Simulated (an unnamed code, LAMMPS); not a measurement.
# Molecular dynamics of glassy 72SiO2-17Al2O3-6BaO-6ZnO (mol %) (116 atoms)

Wanted: a short trajectory of glassy 72SiO2-17Al2O3-6BaO-6ZnO (mol %) (116 atoms) with its pair distributions.

Main program and level: unnamed code; Kohn-Sham DFT, r2SCAN, PAW (set soft_2), plane waves.

## 1. Set-up

The cell holds 116 atoms: 26 Si, 12 Al, 2 Ba, 2 Zn and 74 O. Its edges and angles: a = 12.202 Å, b = 12.202 Å, c = 12.202 Å, α = 90.0°, β = 90.0°, γ = 90.0°. 116 atoms (26 Si, 12 Al, 2 Ba, 2 Zn, 74 O) placed at random at 2.42 g/cm³, melted at 4000 K for 10 ps at fixed volume with the Morse and Coulomb pair potential with partial charges (Pedone, Malavasi, Menziani, Cormack and Segre, J. Phys. Chem. B 110, 11780 (2006)). Quenched from 4000 K to 300 K at 50 K/ps and fixed volume, held 5 ps.

Limits known from the start: The quench rate of 50 K/ps is many orders above laboratory rates, so the cell is likely richer in defects and strain than a real sample. The network of bonds at the start is that of the classical potential that made the cell. The Brillouin zone is sampled at Γ only, in a cell whose shortest periodic width is 12 Å. Spin–orbit coupling is left out, which matters for the levels of the heavy elements.

## 2. How the cell was made

A classical potential makes the cell.

This step: classical MD, Morse and Coulomb pair potential with partial charges (Pedone, Malavasi, Menziani, Cormack and Segre, J. Phys. Chem. B 110, 11780 (2006)) (LAMMPS 22 Jul 2025 - Update 4).

Input file in.lmp:

```
# melt-quench of Si26Al12Ba2Zn2O74
units metal
atom_style charge
boundary p p p
region box block 0 12.2021 0 12.2021 0 12.2021
create_box 5 box
mass 1 28.0850   # Si
mass 2 26.9815   # Al
mass 3 137.3270   # Ba
mass 4 65.3800   # Zn
mass 5 15.9990   # O
create_atoms 1 random 26 472057 NULL overlap 1.5 maxtry 2000
create_atoms 2 random 12 472064 NULL overlap 1.5 maxtry 2000
create_atoms 3 random 2 472071 NULL overlap 1.5 maxtry 2000
create_atoms 4 random 2 472078 NULL overlap 1.5 maxtry 2000
create_atoms 5 random 74 472085 NULL overlap 1.5 maxtry 2000
pair_style hybrid/overlay pedone 5.5 coul/long 8.0
pair_coeff * * coul/long
pair_coeff 1 5 pedone 0.340554 2.006700 2.100000 1   # Si-O
pair_coeff 2 5 pedone 0.361581 1.900442 2.164818 0.9   # Al-O
pair_coeff 3 5 pedone 0.065011 1.547596 3.393410 5   # Ba-O
pair_coeff 4 5 pedone 0.001221 3.150679 2.851850 1   # Zn-O
pair_coeff 5 5 pedone 0.042395 1.379316 3.618701 22   # O-O
set type 1 charge 2.4
set type 2 charge 1.8
set type 3 charge 1.2
set type 4 charge 1.2
set type 5 charge -1.2
kspace_style pppm 1.0e-4
neigh_modify delay 0 every 1 check yes
thermo_style custom step time temp pe press density
thermo_modify norm yes
timestep 0.002
thermo 100
# [... 15 lines left out ...]
fix md all nvt temp 4000 300 0.2
run 37000 post no
unfix md
thermo 1250
fix md all nvt temp 300 300 0.2
run 2500 post no
unfix md
write_dump all custom glass.dump id type xs ys zs modify sort id
```

The run is started by

```
lmp -in in.lmp -log none -nocite
```

The log of the run:

```text
LAMMPS (22 Jul 2025 - Update 4)
Created orthogonal box = (0 0 0) to (12.2021 12.2021 12.2021)
Created 26 atoms
Created 12 atoms
Created 2 atoms
Created 2 atoms
Created 74 atoms
PPPM initialization ...
  G vector (1/distance) = 0.37190654
  grid = 12 12 12
  estimated relative force accuracy = 9.3747438e-05
   Step          Time           Temp          PotEng         Press         Density
         0   0              0             -1.06323        471399.92      2.4159969
       100   0.2            0             -15.726747     -22784.481      2.4159969
       105   0.21           0             -15.740644     -23940.743      2.4159969
Minimization stats:
  Stopping criterion = energy tolerance
  Energy initial, next-to-last, final =
     -1.06322999266376  -15.7395978884913  -15.7406437928323
  Force two-norm initial, final = 335.25913 2.8034828
  Iterations, force evaluations = 105 140
   Step          Time           Temp          PotEng         Press         Density
         0   0              4000          -15.740644      11016.553      2.4159969
       500   1              2199.4337     -15.563333     -26821.313      2.4159969
      1000   2              1920.587      -15.55103      -15388.015      2.4159969
   Step          Time           Temp          PotEng         Press         Density
      1000   2              1920.587      -15.55103      -15388.015      2.4159969
      1666   3.332          4230.6251     -15.126887     -4500.8308      2.4159969
      2499   4.998          3881.4108     -15.155087     -21619.608      2.4159969
      3332   6.664          4547.566      -15.257028     -18803.914      2.4159969
      4165   8.33           3932.8264     -15.09532      -12004.41       2.4159969
      4998   9.996          4328.825      -15.208045     -12295.95       2.4159969
[... 2 lines left out ...]
   Step          Time           Temp          PotEng         Press         Density
[... 12 lines left out ...]
   Step          Time           Temp          PotEng         Press         Density
     43000   86             305.03526     -15.873431     -28498.882      2.4159969
     43750   87.5           275.96384     -15.871834     -22456.297      2.4159969
     45000   90             299.54183     -15.876092     -21103.051      2.4159969
     45500   91             382.16552     -15.869341     -27263.167      2.4159969
```

## 3. Single point at the start

The forces at the start show how far the geometry lies from a minimum of this functional.

Input file input.yaml:

```yaml
crystal:
  lattice:
    - [12.2021, 0.0, 0.0]
    - [0.0, 12.2021, 0.0]
    - [0.0, 0.0, 12.2021]
  atoms:
    - { symbol: Si, position: [0.86604, 0.04991, 0.87183] }
    - { symbol: Si, position: [0.85767, 0.49312, 0.18708] }
    - { symbol: Si, position: [0.44816, 0.4774, 0.28902] }
    - { symbol: Si, position: [0.9626, 0.30577, 0.53969] }
    - { symbol: Si, position: [0.69138, 0.0892, 0.02714] }
    - { symbol: Si, position: [0.32547, 0.88925, 0.22261] }
    - { symbol: Si, position: [0.32029, 0.46281, 0.80101] }
    - { symbol: Si, position: [0.08548, 0.99053, 0.25716] }
    - { symbol: Si, position: [0.8515, 0.07927, 0.61769] }
    - { symbol: Si, position: [0.39494, 0.78704, 0.99456] }
    - { symbol: Si, position: [0.03401, 0.83614, 0.06264] }
    - { symbol: Si, position: [0.77976, 0.74098, 0.49753] }
    - { symbol: Si, position: [0.0911, 0.84423, 0.68733] }
    - { symbol: Si, position: [0.24933, 0.03838, 0.74921] }
    - { symbol: Si, position: [0.64363, 0.92924, 0.60277] }
    - { symbol: Si, position: [0.69097, 0.66126, 0.90377] }
    - { symbol: Si, position: [0.13122, 0.6008, 0.72] }
    - { symbol: Si, position: [0.10879, 0.04212, 0.97354] }
    - { symbol: Si, position: [0.25632, 0.64655, 0.2885] }
    - { symbol: Si, position: [0.44303, 0.88005, 0.44392] }
    - { symbol: Si, position: [0.70485, 0.70128, 0.25139] }
    - { symbol: Si, position: [0.50091, 0.63018, 0.70638] }
    - { symbol: Si, position: [0.93531, 0.54728, 0.58572] }
    - { symbol: Si, position: [0.21513, 0.27851, 0.63829] }
    - { symbol: Si, position: [0.27103, 0.31926, 0.38952] }
    - { symbol: Si, position: [0.97385, 0.89606, 0.47345] }
    - { symbol: Al, position: [0.04973, 0.39375, 0.31321] }
    - { symbol: Al, position: [0.27689, 0.4254, 0.04693] }
    - { symbol: Al, position: [0.78657, 0.85557, 0.04925] }
    - { symbol: Al, position: [0.54139, 0.5982, 0.10413] }
    - { symbol: Al, position: [0.93432, 0.7376, 0.85872] }
    - { symbol: Al, position: [0.07975, 0.58453, 0.12559] }
    - { symbol: Al, position: [0.17448, 0.65407, 0.94783] }
    - { symbol: Al, position: [0.44118, 0.86856, 0.7623] }
    - { symbol: Al, position: [0.16732, 0.2186, 0.17985] }
    - { symbol: Al, position: [0.15854, 0.54155, 0.47657] }
    - { symbol: Al, position: [0.62955, 0.91488, 0.87564] }
    - { symbol: Al, position: [0.54629, 0.63954, 0.45598] }
    - { symbol: Ba, position: [0.85092, 0.1834, 0.22761] }
    - { symbol: Ba, position: [0.37921, 0.11924, 0.03069] }
    - { symbol: Zn, position: [0.63927, 0.34576, 0.12865] }
    - { symbol: Zn, position: [0.2877, 0.73234, 0.56777] }
    - { symbol: O, position: [0.44301, 0.67563, 0.04125] }
    - { symbol: O, position: [0.6018, 0.03107, 0.95958] }
    - { symbol: O, position: [0.08099, 0.33829, 0.1866] }
    - { symbol: O, position: [0.0376, 0.9378, 0.36408] }
    - { symbol: O, position: [0.42486, 0.74328, 0.69879] }
    - { symbol: O, position: [0.23613, 0.1525, 0.68647] }
    - { symbol: O, position: [0.5797, 0.68315, 0.21486] }
    - { symbol: O, position: [0.05585, 0.84561, 0.56131] }
    - { symbol: O, position: [0.98418, 0.04595, 0.93762] }
    - { symbol: O, position: [0.14362, 0.59363, 0.25263] }
    - { symbol: O, position: [0.36999, 0.98942, 0.76604] }
    - { symbol: O, position: [0.83922, 0.63807, 0.56114] }
    - { symbol: O, position: [0.76146, 0.7986, 0.18389] }
    - { symbol: O, position: [0.33966, 0.88372, 0.52613] }
    - { symbol: O, position: [0.0543, 0.11374, 0.25363] }
    - { symbol: O, position: [0.05691, 0.67246, 0.8848] }
    - { symbol: O, position: [0.27634, 0.74943, 0.94238] }
    - { symbol: O, position: [0.98698, 0.83189, 0.76151] }
    - { symbol: O, position: [0.1631, 0.72723, 0.68992] }
    - { symbol: O, position: [0.19085, 0.07234, 0.8693] }
    - { symbol: O, position: [0.27114, 0.36003, 0.74135] }
    - { symbol: O, position: [0.41967, 0.53724, 0.7442] }
    - { symbol: O, position: [0.52295, 0.52725, 0.38244] }
    - { symbol: O, position: [0.08404, 0.29306, 0.6042] }
    - { symbol: O, position: [0.28482, 0.30242, 0.09717] }
    - { symbol: O, position: [0.93437, 0.47276, 0.29128] }
    - { symbol: O, position: [0.02856, 0.56441, 0.49115] }
    - { symbol: O, position: [0.76223, 0.99431, 0.07629] }
    - { symbol: O, position: [0.47693, 0.74931, 0.44278] }
    - { symbol: O, position: [0.12474, 0.91563, 0.99124] }
    - { symbol: O, position: [0.18165, 0.42334, 0.38729] }
    - { symbol: O, position: [0.77764, 0.94012, 0.87367] }
    - { symbol: O, position: [0.72435, 0.03396, 0.60908] }
    - { symbol: O, position: [0.19246, 0.53881, 0.03918] }
    - { symbol: O, position: [0.79014, 0.38557, 0.15557] }
    - { symbol: O, position: [0.19061, 0.54094, 0.61703] }
    [... 32 atom lines left out ...]
    - { symbol: O, position: [0.21494, 0.96044, 0.22966] }
    - { symbol: O, position: [0.70777, 0.82095, 0.5772] }
    - { symbol: O, position: [0.99169, 0.31476, 0.41534] }
    - { symbol: O, position: [0.23305, 0.2255, 0.31036] }
    - { symbol: O, position: [0.67496, 0.78886, 0.95978] }
    - { symbol: O, position: [0.94639, 0.53944, 0.1025] }
kpoints:
  mp_grid: { grid: [1, 1, 1] }
hamiltonian:
  xc: r2scan
scf:
  occupations: { method: fixed }
output:
  forces: true
```

The run is started by

```
dft run input.yaml --threads 4 --pin off --max-ram 8192MiB --backend cpu --events-out ev --progress --plain --runs-dir out
```

The log of the run:

```text
Engine: dft, aarch64-unknown-linux-gnu
Pseudopotentials: kind: paw
Pseudopotential: Si, paw, valence charge 4, recommended cutoff 500 eV (meta_gga), Si.paw
Pseudopotential: Al, paw, valence charge 3, recommended cutoff 500 eV (meta_gga), Al.paw
Pseudopotential: Ba, paw, valence charge 10, recommended cutoff 500 eV (meta_gga), Ba.paw
Pseudopotential: Zn, paw, valence charge 12, recommended cutoff 500 eV (meta_gga), Zn.paw
Pseudopotential: O, paw, valence charge 6, recommended cutoff 500 eV (meta_gga), O.paw
[... 6 lines on functional and potentials left out ...]
Crystal: 116 atoms, lattice volume = 1816.786 Å³
Basis set: ecut = 500 eV, 46297 PW (Γ), exchange–correlation on 360×360×360 points (64 copies of the dense FFT grid, shifted against one another)
Bands: 430, of which v1, the nominal top of the filled ones, is band 314 counted from 1 (313 counted from 0)
Symmetry: 1 space group operations
Space group: P1 (ITA 1), of the structure as read, at distance tolerance 1.2e-4 Å
k-points: 1
[... 16 lines on functional and potentials left out ...]
Initial density: superposition of atomic densities (neutral atoms: chi_scale 0, normalization atom), corrected by the library's trained network
Initial wavefunctions: pseudopotential atomic-orbital guess
Functional: x = r2scan, c = r2scan; τ floored in thin density (d = 2e-4 eV/Å³)
SCF iter   1: F=—  HF=-83891.190898 eV  |F-HF|=—  |Δ(HF+E_count)|=         —  Δρ=7.90e-3  dr2=1.12e0  dr2_τ=8.89e0  ethr=1.77e-3  ⟨swp⟩=5.0  Hψ=1508  notcnv=0  defer=114
preconditioner: auto → Resta (q_TF=auto, 2.286 Å⁻¹)  ε∞=2.7  [insulator: Δε(μ)=3.087 eV  Ē_g=16.687 eV  n_scr=364 (ndim 8)  ℏωp=21.8 eV  f_vac=0.243  ε∞_Penn≈2.7  vacuum switching on, ρ_ref=2.0e-2 e/Å³]
SCF iter   2: F=—  HF=-83894.386608 eV  |F-HF|=—  |Δ(HF+E_count)|=    3.20e0  Δρ=4.45e-3  dr2=2.20e-1  dr2_τ=2.66e-2  ethr=1.78e-4  ⟨swp⟩=3.0  Hψ=758  notcnv=0  defer=114
SCF iter   3: F=—  HF=-83894.380328 eV  |F-HF|=—  |Δ(HF+E_count)|=   6.28e-3  Δρ=1.79e-3  dr2=3.70e-2  dr2_τ=2.95e-3  ethr=3.50e-5  ⟨swp⟩=3.0  Hψ=562  notcnv=0  defer=95
automatic band count: iteration 3 solves 411 bands in place of 430: the levels show a gap, and the empty bands left out lie too high to hold charge; the band table lists the bands solved (type scf.n_extra_bands for more)
SCF iter   4: F=—  HF=-83894.375394 eV  |F-HF|=—  |Δ(HF+E_count)|=   4.93e-3  Δρ=5.52e-4  dr2=3.28e-3  dr2_τ=4.25e-4  ethr=5.89e-6  ⟨swp⟩=3.0  Hψ=670  notcnv=0  defer=95
SCF iter   5: F=—  HF=-83894.373688 eV  |F-HF|=—  |Δ(HF+E_count)|=   1.71e-3  Δρ=1.54e-4  dr2=2.47e-4  dr2_τ=3.98e-5  ethr=5.22e-7  ⟨swp⟩=2.0  Hψ=547  notcnv=0  defer=95
SCF iter   6: F=—  HF=-83894.373855 eV  |F-HF|=—  |Δ(HF+E_count)|=   1.67e-4  Δρ=6.73e-5  dr2=6.47e-5  dr2_τ=9.50e-6  ethr=3.93e-8  ⟨swp⟩=2.0  Hψ=634  notcnv=0  defer=95
SCF iter   7: F=—  HF=-83894.374282 eV  |F-HF|=—  |Δ(HF+E_count)|=   4.26e-4  Δρ=1.62e-5  dr2=4.21e-6  dr2_τ=4.57e-7  ethr=1.03e-8  ⟨swp⟩=2.0  Hψ=684  notcnv=0  defer=94
SCF iter   8: F=—  HF=-83894.374283 eV  |F-HF|=—  |Δ(HF+E_count)|=   9.62e-7  Δρ=6.10e-6  dr2=5.59e-7  dr2_τ=5.70e-8  ethr=6.71e-10  ⟨swp⟩=2.0  Hψ=630  notcnv=0  defer=94
SCF iter   9: F=-83894.374283 eV  HF=-83894.374283 eV  |F-HF|=3.31e-8  |Δ(HF+E_count)|=   1.86e-7  Δρ=2.36e-6  dr2=9.43e-8  dr2_τ=5.45e-9  ethr=1.59e-11  ⟨swp⟩=4.0  Hψ=1275  notcnv=0
SCF 1 converged in 9 iterations: F = -83894.374283 eV  dr2 = 9.43e-8
  greatest PAW one-centre occupation: 0.990 electrons in one spin orbital (limit 2), on the Zn atom at site 41 (counted from 0), in its partial waves of l = 2
SCF converged after 9 iterations
Free energy (F): -83894.374283 eV
Harris-Foulkes:  -83894.374283 eV  (|F-HF|=3.31e-8)
Internal energy: -83894.374283 eV  (E = F + TS)
E sigma→0 (E₀):  -83894.374283 eV
Fermi energy:    2.350585 eV
--- Per-component energies (eV) ---
  E_band       = -3686.816568
  E_kinetic    = 15342.595874
  E_local      = -62250.513056  (includes V_loc(G=0)·N_el)
  E_nonlocal   = 5577.517809
  E_hartree    = 25437.107410
  E_xc         = -7831.571639
  E_vxc        = -10013.467075  (∫ρ·V_xc dr)
  E_paw        = -45310.672811  (= ΣΔE_a)
  E_vpaw       = -3845.104737  (= ΣTr[D̂ρ^β])
  E_aug_tail   = 0.078345  (compensation charges beyond the density's cutoff)
  E_vtau       = 627.816780  (kinetic-family band-sum trace: ∫τ·v_τ [+ j·A + Jᵃ·Aᵃ] dr)
  E_ewald      = -14853.619628
  E_core_change = -5.296587  (= ΣΔE_core)
  E_smearing   = -0.000000  (= −TS)
  E_closure    = 0.000000  (closes the sum)
  Σ components = -83894.374283   (vs F -83894.374283, Δ=0.00e0)
--- Forces (eV/Å), atoms counted from 1 ---
  atom   1  Si    -2.74507395    -0.85557301     1.37489671
  atom   2  Si     0.36993198     2.35221420     1.58903080
  atom   3  Si    -0.58286887     0.48143885     0.71167608
  atom   4  Si     1.00290220     0.15669786     1.83584076
  atom   5  Si     2.38665221     2.12889932    -1.00589643
  atom   6  Si    -0.72967290    -3.52678518     1.08630261
  atom   7  Si     0.48373215     3.29626139     0.16736777
  atom   8  Si    -0.08274648    -1.96878086    -2.22461545
  atom   9  Si     0.59170419    -1.90635652    -0.63651723
  atom  10  Si    -2.22312065    -2.28963749     0.84487357
  atom  11  Si     1.63969668     3.25658957    -1.10225256
  atom  12  Si     0.41805513    -0.28599158     0.66879201
  atom  13  Si    -0.07013146    -0.97140703    -0.05180266
  atom  14  Si    -0.78901101     0.89631990     2.06996873
[...]
atom 115  O      0.13883455     1.23737096    -0.07253682
  atom 116  O      0.65513433     0.61150799    -1.34377556
  max |Σ_I F_I| component: 1.90e-4 eV/Å
```

The job ended after 47 s (4 threads of Arm Neoverse V2, shared host; peak memory 4.8 GiB).

Numbers from this run:

```yaml
free_energy: -83894.3743 eV
free_energy_per_atom: -723.2274 eV/atom
scf_cycles: 9
r_m_s_force_component: 1.267 eV/Å
longest_force: 4.606 eV/Å
fermi_energy: 2.351 eV
```

The r.m.s. force component of 1.3 eV/Å sets the starting point.

Neighbours are counted within 2.12 Å (O-Si), 2.49 Å (O-Al), 3.29 Å (O-Ba), 2.50 Å (O-Zn).

Length of the force by element and coordination:

```
element  coordination  atoms  mean length of the force (eV/Å)  spread  least   most
     Al           all     12                             1.92   0.695  0.742   2.72
     Al             3      1                             2.53       0   2.53   2.53
     Al             4      7                             1.58   0.674  0.742   2.52
     Al             5      4                             2.39   0.368   1.81   2.72
     Ba           all      2                            0.932   0.300  0.632   1.23
      O           all     74                             1.83   0.984  0.262   4.61
      O             2     50                             1.85   0.974  0.262   4.15
      O             3     24                             1.79    1.00  0.530   4.61
     Si           all     26                             2.44    1.05  0.839   4.40
     Zn           all      2                             1.12   0.299  0.819   1.42
     Zn             3      1                            0.819       0  0.819  0.819
     Zn             4      1                             1.42       0   1.42   1.42
```

(Part 1 of 3 ends here.)

[Logs are printed without paths, hosts, clocks, repeated set-up lines and the standing remarks that a program may print on its own settings, such as how far it seeks lower states.]

[Hosts, paths, dates, database ids (printed as entryN), source tags and the programs' standing remarks are cut or masked in the printed files.]
